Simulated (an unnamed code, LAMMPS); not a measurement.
# Liquid tetrahydrofuran at 320 K (91 atoms): a short ab initio trajectory

Wanted: a short trajectory of liquid tetrahydrofuran at 320 K (91 atoms) with its pair distributions.

Main program and level: unnamed code; Kohn-Sham DFT, revPBE+D3(BJ), PAW (set soft_2), plane waves.

### 1. Starting point

The cell holds 91 atoms: 28 C, 7 O and 56 H. Its edges and angles: a = 9.802 Å, b = 9.802 Å, c = 9.802 Å, α = 90.0°, β = 90.0°, γ = 90.0°. 7 tetrahydrofuran placed at random, at 0.89 g/cm³; overlaps pushed apart, then 10 ps at 470 K with MMFF94 bonds, angles, torsions, charges and radii (Halgren, J. Comput. Chem. 17, 490 (1996)) in harmonic and 12-6 forms. Snapshot after 20 ps at 320 K and fixed volume.

What the set-up can't give: The network of contacts between molecules at the start is that of the classical potential that made the cell. The density was typed from a rule of thumb and may lie off the real one at this temperature. Only the Γ point is sampled, in a cell whose shortest periodic width is 10 Å.

### 2. Making the structure

A classical potential supplies the starting structure, since it reaches far longer times than DFT.

This step: classical MD, MMFF94 bonds, angles, torsions, charges and radii (Halgren, J. Comput. Chem. 17, 490 (1996)) in harmonic and 12-6 forms (LAMMPS 22 Jul 2025 - Update 4).

Input file in.lmp:

```
# liquid tetrahydrofuran
units real
atom_style full
boundary p p p
bond_style harmonic
angle_style harmonic
dihedral_style opls
improper_style harmonic
special_bonds lj 0 0 0.5 coul 0 0 0.75
read_data data.lmp
neigh_modify delay 0 every 1 check yes one 4000
comm_modify cutoff 12.0
timestep 0.5
thermo_style custom step time temp pe press density
thermo_modify norm yes
# push overlapping molecules apart
pair_style soft 2.6
pair_coeff * * 0.0
variable a equal ramp(1,60)
fix ad all adapt 1 pair soft a * * v_a
velocity all create 470 445383 mom yes dist gaussian
fix lim all nve/limit 0.03
fix lan all langevin 470 470 50 445384 zero yes
thermo 1000
run 3000 post no
unfix ad
pair_style lj/cut/coul/long 8.8
pair_modify mix arithmetic tail yes
pair_coeff 1 1 0.0678 3.3680   # C
pair_coeff 2 2 0.0763 3.0430   # O
pair_coeff 3 3 0.0216 2.5400   # H
kspace_style pppm 1.0e-4
thermo 100
minimize 1e-5 1e-3 300 3000
# [... 15 lines left out ...]
compute msd all msd com yes
thermo 5000
fix md all nvt temp 320 320 100
run 20000 post no
print "== T320: mean square displacement over the hold $(c_msd[4]:%.2f) A^2"
unfix md
uncompute msd
write_dump all custom T320.dump id type xs ys zs modify sort id
```

Run with:

```console
$ lmp -in in.lmp -log none -nocite
```

Numbers of over 12 decimals in the logs are rounded to 6 here.

What it wrote:

```text
LAMMPS (22 Jul 2025 - Update 4)
Reading data file ...
  orthogonal box = (0 0 0) to (9.80193 9.80193 9.80193)
  91 atoms
  orthogonal box = (0 0 0) to (9.80193 9.80193 9.80193)
  91 bonds
  175 angles
  231 dihedrals
WARNING: Bond/angle/dihedral extent > half of periodic box length
   Step          Time           Temp          PotEng         Press         Density
         0   0              470            0.48948488    -89.548561      0.88999945
      1000   500            414.70613      1.939443       19726.048      0.88999945
      2000   1000           462.74671      1.8096778      26317.385      0.88999945
      3000   1500           449.58822      1.9154065      31706.8        0.88999945
WARNING: Bond/angle/dihedral extent > half of periodic box length
PPPM initialization ...
  G vector (1/distance) = 0.28587026
  grid = 5 5 5
  estimated relative force accuracy = 1.9138867e-05
WARNING: Bond/angle/dihedral extent > half of periodic box length
   Step          Time           Temp          PotEng         Press         Density
      3000   1500           449.58822      0.95721143     2382.7812      0.88999945
[... 17 lines left out ...]
WARNING: Bond/angle/dihedral extent > half of periodic box length
   Step          Time           Temp          PotEng         Press         Density
      2000   1000           401.98159      0.9442608      16980.484      0.88999945
[... 5 lines left out ...]
WARNING: Bond/angle/dihedral extent > half of periodic box length
WARNING: Bond/angle/dihedral extent > half of periodic box length
   Step          Time           Temp          PotEng         Press         Density
[... 4 lines left out ...]
WARNING: Bond/angle/dihedral extent > half of periodic box length
WARNING: Bond/angle/dihedral extent > half of periodic box length
   Step          Time           Temp          PotEng         Press         Density
[... 2 lines left out ...]
     25000   24000          313.60421      0.74982368     6146.0876      0.88999945
     30000   29000          369.8567       0.5222862      3763.1469      0.88999945
     35000   34000          274.58779      0.57542788    -3664.581       0.88999945
     37000   36000          291.77741      0.43084805     4920.4712      0.88999945
WARNING: Bond/angle/dihedral extent > half of periodic box length
== T320: mean square displacement over the hold 30.13 A^2
```

The input also reads data.lmp (atoms, bonds and types; not printed here).

### 3. Single point at the start

A single point comes first, to see the forces before anything moves.

Input file input.yaml:

```yaml
crystal:
  lattice:
    - [9.80193, 0.0, 0.0]
    - [0.0, 9.80193, 0.0]
    - [0.0, 0.0, 9.80193]
  atoms:
    - { symbol: C, position: [0.8875, 0.78972, 0.35039] }
    - { symbol: C, position: [0.83231, 0.91762, 0.41488] }
    - { symbol: C, position: [0.93132, 0.94171, 0.53171] }
    - { symbol: O, position: [0.96182, 0.80763, 0.57613] }
    - { symbol: C, position: [0.9289, 0.71171, 0.47522] }
    - { symbol: H, position: [0.97756, 0.81507, 0.29515] }
    - { symbol: H, position: [0.82276, 0.73542, 0.27882] }
    - { symbol: H, position: [0.73187, 0.88596, 0.45724] }
    - { symbol: H, position: [0.82543, 0.00505, 0.34722] }
    - { symbol: H, position: [0.88963, 0.98915, 0.62203] }
    - { symbol: H, position: [0.03325, 0.98745, 0.50941] }
    - { symbol: H, position: [0.01147, 0.64235, 0.4526] }
    - { symbol: H, position: [0.83972, 0.65618, 0.49827] }
    - { symbol: C, position: [0.74012, 0.89156, 0.90477] }
    - { symbol: C, position: [0.59367, 0.88065, 0.93893] }
    - { symbol: C, position: [0.57032, 0.00977, 0.0195] }
    - { symbol: O, position: [0.70147, 0.04998, 0.07546] }
    - { symbol: C, position: [0.79288, 0.9524, 0.03479] }
    - { symbol: H, position: [0.75485, 0.97421, 0.83295] }
    - { symbol: H, position: [0.77453, 0.79638, 0.87347] }
    - { symbol: H, position: [0.57655, 0.79548, 0.01014] }
    - { symbol: H, position: [0.54091, 0.8685, 0.85031] }
    - { symbol: H, position: [0.49228, 0.98596, 0.10073] }
    - { symbol: H, position: [0.53341, 0.09428, 0.9544] }
    - { symbol: H, position: [0.89293, 0.99305, 0.01778] }
    - { symbol: H, position: [0.79535, 0.86691, 0.10119] }
    - { symbol: C, position: [0.6696, 0.42523, 0.89529] }
    - { symbol: C, position: [0.77122, 0.31922, 0.84605] }
    - { symbol: C, position: [0.75125, 0.294, 0.6981] }
    - { symbol: O, position: [0.69577, 0.41763, 0.64632] }
    - { symbol: C, position: [0.6701, 0.50376, 0.7605] }
    - { symbol: H, position: [0.70717, 0.48401, 0.98136] }
    - { symbol: H, position: [0.5702, 0.37765, 0.92224] }
    - { symbol: H, position: [0.76905, 0.22168, 0.90229] }
    - { symbol: H, position: [0.87496, 0.35641, 0.8635] }
    - { symbol: H, position: [0.68089, 0.20819, 0.68719] }
    - { symbol: H, position: [0.83334, 0.26196, 0.63387] }
    - { symbol: H, position: [0.75059, 0.57662, 0.76227] }
    - { symbol: H, position: [0.57886, 0.56295, 0.74577] }
    - { symbol: C, position: [0.21151, 0.73283, 0.85671] }
    - { symbol: C, position: [0.25608, 0.67934, 0.99385] }
    - { symbol: C, position: [0.16356, 0.75382, 0.08887] }
    - { symbol: O, position: [0.03539, 0.74773, 0.02348] }
    - { symbol: C, position: [0.06052, 0.74957, 0.87789] }
    - { symbol: H, position: [0.2343, 0.65663, 0.77931] }
    - { symbol: H, position: [0.26569, 0.81859, 0.83346] }
    - { symbol: H, position: [0.36294, 0.70473, 0.0103] }
    - { symbol: H, position: [0.25803, 0.56517, 0.99608] }
    - { symbol: H, position: [0.19995, 0.86164, 0.10136] }
    - { symbol: H, position: [0.16012, 0.69858, 0.19013] }
    - { symbol: H, position: [0.00545, 0.6607, 0.83185] }
    - { symbol: H, position: [0.02376, 0.85162, 0.83889] }
    - { symbol: C, position: [0.05447, 0.30045, 0.12306] }
    - { symbol: C, position: [0.13643, 0.17843, 0.16468] }
    - { symbol: C, position: [0.24343, 0.24936, 0.25204] }
    - { symbol: O, position: [0.17193, 0.35302, 0.3267] }
    - { symbol: C, position: [0.05444, 0.3808, 0.24914] }
    - { symbol: H, position: [0.95161, 0.28416, 0.08453] }
    - { symbol: H, position: [0.11399, 0.35432, 0.04959] }
    - { symbol: H, position: [0.17704, 0.11792, 0.07953] }
    - { symbol: H, position: [0.07438, 0.10095, 0.2227] }
    - { symbol: H, position: [0.32602, 0.294, 0.20306] }
    - { symbol: H, position: [0.28281, 0.17275, 0.32614] }
    - { symbol: H, position: [0.96905, 0.35831, 0.32101] }
    - { symbol: H, position: [0.05657, 0.49014, 0.22164] }
    - { symbol: C, position: [0.39374, 0.67742, 0.49005] }
    - { symbol: C, position: [0.52015, 0.64599, 0.40744] }
    - { symbol: C, position: [0.51092, 0.72591, 0.2765] }
    - { symbol: O, position: [0.3876, 0.80373, 0.2849] }
    - { symbol: C, position: [0.35655, 0.81503, 0.42819] }
    - { symbol: H, position: [0.42377, 0.69846, 0.59692] }
    - { symbol: H, position: [0.31098, 0.59327, 0.48079] }
    - { symbol: H, position: [0.52351, 0.5382, 0.39783] }
    - { symbol: H, position: [0.60802, 0.66218, 0.47034] }
    - { symbol: H, position: [0.49204, 0.67219, 0.18269] }
    - { symbol: H, position: [0.60759, 0.79292, 0.26611] }
    - { symbol: H, position: [0.41882, 0.89767, 0.4698] }
    - { symbol: H, position: [0.24802, 0.84616, 0.44989] }
    [... 7 atom lines left out ...]
    - { symbol: H, position: [0.42851, 0.28207, 0.55285] }
    - { symbol: H, position: [0.4515, 0.23268, 0.72463] }
    - { symbol: H, position: [0.25493, 0.42103, 0.59886] }
    - { symbol: H, position: [0.32655, 0.43269, 0.76152] }
    - { symbol: H, position: [0.22002, 0.13049, 0.84356] }
    - { symbol: H, position: [0.07398, 0.11658, 0.73559] }
kpoints:
  mp_grid: { grid: [1, 1, 1] }
hamiltonian:
  xc: revpbe
  dispersion: d3bj
scf:
  occupations: { method: fixed }
output:
  forces: true
```

Run with:

```console
$ dft run input.yaml --threads 4 --pin off --max-ram 8192MiB --backend cpu --events-out ev --progress --plain --runs-dir out
```

What it wrote:

```text
Engine: dft, aarch64-unknown-linux-gnu
Pseudopotentials: kind: paw
Pseudopotential: C, paw, valence charge 4, recommended cutoff 420 eV (normal), C.paw
Pseudopotential: O, paw, valence charge 6, recommended cutoff 420 eV (normal), O.paw
Pseudopotential: H, paw, valence charge 1, recommended cutoff 420 eV (normal), H.paw
[... 5 lines on functional and potentials left out ...]
Crystal: 91 atoms, lattice volume = 941.748 Å³
Basis set: ecut = 420 eV, 18349 PW (Γ), exchange–correlation on 144×144×144 points (8 copies of the dense FFT grid, shifted against one another)
Bands: 196, of which v1, the nominal top of the filled ones, is band 105 counted from 1 (104 counted from 0)
Symmetry: 1 space group operations
Space group: P1 (ITA 1), of the structure as read, at distance tolerance 9.8e-5 Å
k-points: 1
[... 9 lines on functional and potentials left out ...]
Initial density: superposition of atomic densities (neutral atoms: chi_scale 0, normalization atom), corrected by the library's trained network
Initial wavefunctions: pseudopotential atomic-orbital guess
Functional: x = revpbe(κ = 1.245, μ = 0.219515), c = pbe(β = 0.066725)
SCF iter   1: F=—  HF=-11937.681234 eV  |F-HF|=—  |Δ(HF+E_count)|=         —  Δρ=7.69e-3  dr2=6.90e-1  ethr=1.77e-3  ⟨swp⟩=5.0  Hψ=632  notcnv=0  defer=88
preconditioner: auto → Resta (q_TF=auto, 2.125 Å⁻¹)  ε∞=2.2  [insulator: Δε(μ)=4.840 eV  Ē_g=15.352 eV  n_scr=146 (ndim 8)  ℏωp=16.9 eV  f_vac=0.262  ε∞_Penn≈2.2]
SCF iter   2: F=—  HF=-11937.569728 eV  |F-HF|=—  |Δ(HF+E_count)|=   1.12e-1  Δρ=4.28e-3  dr2=1.36e-1  ethr=3.29e-4  ⟨swp⟩=3.0  Hψ=312  notcnv=0  defer=88
SCF iter   3: F=—  HF=-11937.572757 eV  |F-HF|=—  |Δ(HF+E_count)|=   3.03e-3  Δρ=1.66e-3  dr2=3.63e-2  ethr=6.49e-5  ⟨swp⟩=3.0  Hψ=218  notcnv=0  defer=25
automatic band count: iteration 3 solves 132 bands in place of 196: the levels show a gap, and the empty bands left out lie too high to hold charge; the band table lists the bands solved (type scf.n_extra_bands for more)
SCF iter   4: F=—  HF=-11937.577187 eV  |F-HF|=—  |Δ(HF+E_count)|=   4.43e-3  Δρ=4.66e-4  dr2=2.29e-3  ethr=1.73e-5  ⟨swp⟩=4.0  Hψ=188  notcnv=0  defer=25
SCF iter   5: F=—  HF=-11937.576977 eV  |F-HF|=—  |Δ(HF+E_count)|=   2.10e-4  Δρ=1.78e-4  dr2=3.43e-4  ethr=1.09e-6  ⟨swp⟩=3.0  Hψ=214  notcnv=0  defer=25
SCF iter   6: F=—  HF=-11937.576514 eV  |F-HF|=—  |Δ(HF+E_count)|=   4.63e-4  Δρ=7.59e-5  dr2=4.62e-5  ethr=1.63e-7  ⟨swp⟩=3.0  Hψ=218  notcnv=0  defer=25
SCF iter   7: F=—  HF=-11937.577354 eV  |F-HF|=—  |Δ(HF+E_count)|=   8.40e-4  Δρ=2.67e-5  dr2=5.93e-6  ethr=2.20e-8  ⟨swp⟩=2.0  Hψ=239  notcnv=0  defer=25
SCF iter   8: F=—  HF=-11937.577338 eV  |F-HF|=—  |Δ(HF+E_count)|=   1.62e-5  Δρ=6.41e-6  dr2=5.31e-7  ethr=2.82e-9  ⟨swp⟩=2.0  Hψ=216  notcnv=0  defer=25
SCF iter   9: F=-11937.577335 eV  HF=-11937.577335 eV  |F-HF|=3.11e-7  |Δ(HF+E_count)|=   2.58e-6  Δρ=2.09e-6  dr2=5.19e-8  ethr=4.76e-11  ⟨swp⟩=5.0  Hψ=500  notcnv=0
SCF 1 converged in 9 iterations: F = -11937.577335 eV  dr2 = 5.19e-8
  greatest PAW one-centre occupation: 0.865 electrons in one spin orbital (limit 2), on the O atom at site 68 (counted from 0), in its partial waves of l = 0
SCF converged after 9 iterations
Free energy (F): -11937.577335 eV
Harris-Foulkes:  -11937.577335 eV  (|F-HF|=3.11e-7)
Internal energy: -11937.577335 eV  (E = F + TS)
E sigma→0 (E₀):  -11937.577335 eV
Fermi energy:    -0.917654 eV
--- Per-component energies (eV) ---
  E_band       = -1657.110602
  E_kinetic    = 4614.723194
  E_local      = -16014.036424  (includes V_loc(G=0)·N_el)
  E_nonlocal   = 1177.334011
  E_hartree    = 6019.481280
  E_xc         = -2393.881969
  E_vxc        = -3001.349059  (∫ρ·V_xc dr)
  E_paw        = -3953.756049  (= ΣΔE_a)
  E_vpaw       = -472.680210  (= ΣTr[D̂ρ^β])
  E_aug_tail   = -0.062376  (compensation charges beyond the density's cutoff)
  E_ewald      = -1378.729369
  E_disp       = -8.214628  (pairwise vdW)
  E_core_change = -0.435005  (= ΣΔE_core)
  E_smearing   = -0.000000  (= −TS)
  E_closure    = 0.000000  (closes the sum)
  Σ components = -11937.577335   (vs F -11937.577335, Δ=0.00e0)
--- Forces (eV/Å), atoms counted from 1 ---
  atom   1  C      0.82504593     0.51387564    -0.51715545
  atom   2  C     -0.75567537     0.48599131     0.12747993
  atom   3  C      0.60295793    -0.43129735     0.07991913
  atom   4  O      0.74554398    -1.04482856     1.31262145
  atom   5  C      0.00718684    -0.20305256    -1.05322287
  atom   6  H      0.90984037     0.33665838    -0.80989055
  atom   7  H     -0.38974291    -0.15087744     0.07666673
  atom   8  H      0.11319515     0.77233731    -0.00502761
  atom   9  H     -0.37469847     0.17551061    -0.26001631
  atom  10  H     -0.39382705     0.74777220     0.18621155
  atom  11  H     -0.69538136     0.41790532    -0.50769906
  atom  12  H      0.59955574    -0.41160486     0.23140623
  atom  13  H     -1.11757006    -1.26524788     1.19206480
  atom  14  C     -0.13192272     1.77524754     0.07266840
[...]
atom  90  H      0.48381823    -0.81938022     1.48883770
  atom  91  H      0.77255000     0.02966289     0.04445339
  max |Σ_I F_I| component: 1.53e-4 eV/Å
```

Run time: 4.7 s. Hardware: 4 threads of Arm Neoverse V1, shared host; peak memory 0.87 GiB.

Reading the cycles: dr2 is the Hartree energy of the density residual (eV), the measure of convergence; HF is the Harris–Foulkes estimate of the energy, which meets the free energy F at convergence.

Numbers from this run:

```
free energy            : -11937.5773 eV
free energy per atom   : -131.1822 eV/atom
SCF cycles             : 9
r.m.s. force component : 0.8645 eV/Å
longest force          : 3.469 eV/Å
Fermi energy           : -0.9177 eV
```

The r.m.s. force component of 0.86 eV/Å sets the starting point.

Length of the force by element:

| element | coordination | atoms | mean length of the force (eV/Å) | spread | least | most |
| --- | --- | --- | --- | --- | --- | --- |
| C | all | 28 | 1.77 | 0.731 | 0.746 | 3.47 |
| H | all | 56 | 1.05 | 0.651 | 0.206 | 3.23 |
| O | all | 7 | 1.40 | 0.557 | 0.666 | 2.18 |

[end of part 1 of 3]

[Logs are printed without paths, hosts, clocks, repeated set-up lines and the standing remarks that a program may print on its own settings, such as how far it seeks lower states.]

[Hosts, paths, dates, database ids (printed as entryN), source tags and the programs' standing remarks are cut or masked in the printed files.]

[The MMFF94 radii named for the starting cell were scaled by 0.96; in molecules described by MMFF94, hydrogen bound to N, O or S took a small fixed 12-6 site in their place.]
